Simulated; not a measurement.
Entries from a set of simulations; values are calculated unless marked as measured.

```xyz
2
Lattice="0.000 2.542 2.542 2.542 0.000 2.542 2.542 2.542 0.000" Properties=species:S:1:pos:R:3 pbc="T T T" subject="EuO (Fm-3m): phonons and vibrational spectra" method="DFT PBEsol+U, scalar-relativistic, plane waves, PAW" program="unnamed code" settings_of_one_run="cutoff 420 eV, 16×16×16 k-mesh, 4×4×4 q-mesh, Gaussian occupations, smearing width 0.15 eV, collinear spin, U eff Eu: 6.0 eV, Hubbard terms Eu f U_eff 6 eV, starting moments 7.4 0 μB" cost="2 runs, 12 min in all on 4 threads of Intel Xeon Platinum 8559C (Emerald Rapids), shared host (the runs of this entry)" notes="The run is spin-polarised, with a total moment of 7.00 μB a cell (absolute 7.21). The program’s warnings: filled band counts differ across k points, magnetic order settling ended and stability check not made. The ferromagnetic order comes from parallel starting moments and need not be the ground state. With no gap, or one that is small against the smearing, the frequencies hang on the k mesh and the smearing, most of all near Kohn anomalies. A semilocal functional can close a gap that the real compound would have, so the metallic treatment may be an artefact of the level. Spin-orbit coupling is left out, which can matter for the heavy elements here. These are harmonic frequencies at zero temperature: anharmonic shifts, linewidths and thermal expansion are left out." space_group_within_0p01_a="Fm-3m" volume_per_atom="16.4 Å³" electronic_character="no gap on this mesh" highest_optical_mode_at_the_zone_centre_no_lo_to_term="170 cm⁻¹" lowest_optical_zone_centre_mode="170 cm⁻¹" lowest_mode_on_the_q_mesh_acoustic_modes_at_gamma_apart="60.2 cm⁻¹" highest_frequency_on_the_path_or_at_a_solved_wavevector="412 cm⁻¹" zero_point_energy_per_atom="36.1 meV" heat_capacity_at_300_k="22.9 J/(mol atoms K)" vibrational_entropy_at_300_k="31.6 J/(mol atoms K)" debye_temperature_second_moment="406 K" imaginary_modes_on_the_4x4x4_q_mesh="none" net_magnetic_moment_of_the_cell_as_run="7.00 μB"
Eu    0.000    0.000    0.000
O     2.542    2.542    2.542
```

[Logs are printed without paths, hosts, clocks, repeated set-up lines and the standing remarks that a program may print on its own settings, such as how far it seeks lower states.]

[Hosts, paths, dates, database ids (printed as entryN), source tags and the programs' standing remarks are cut or masked in the printed files.]
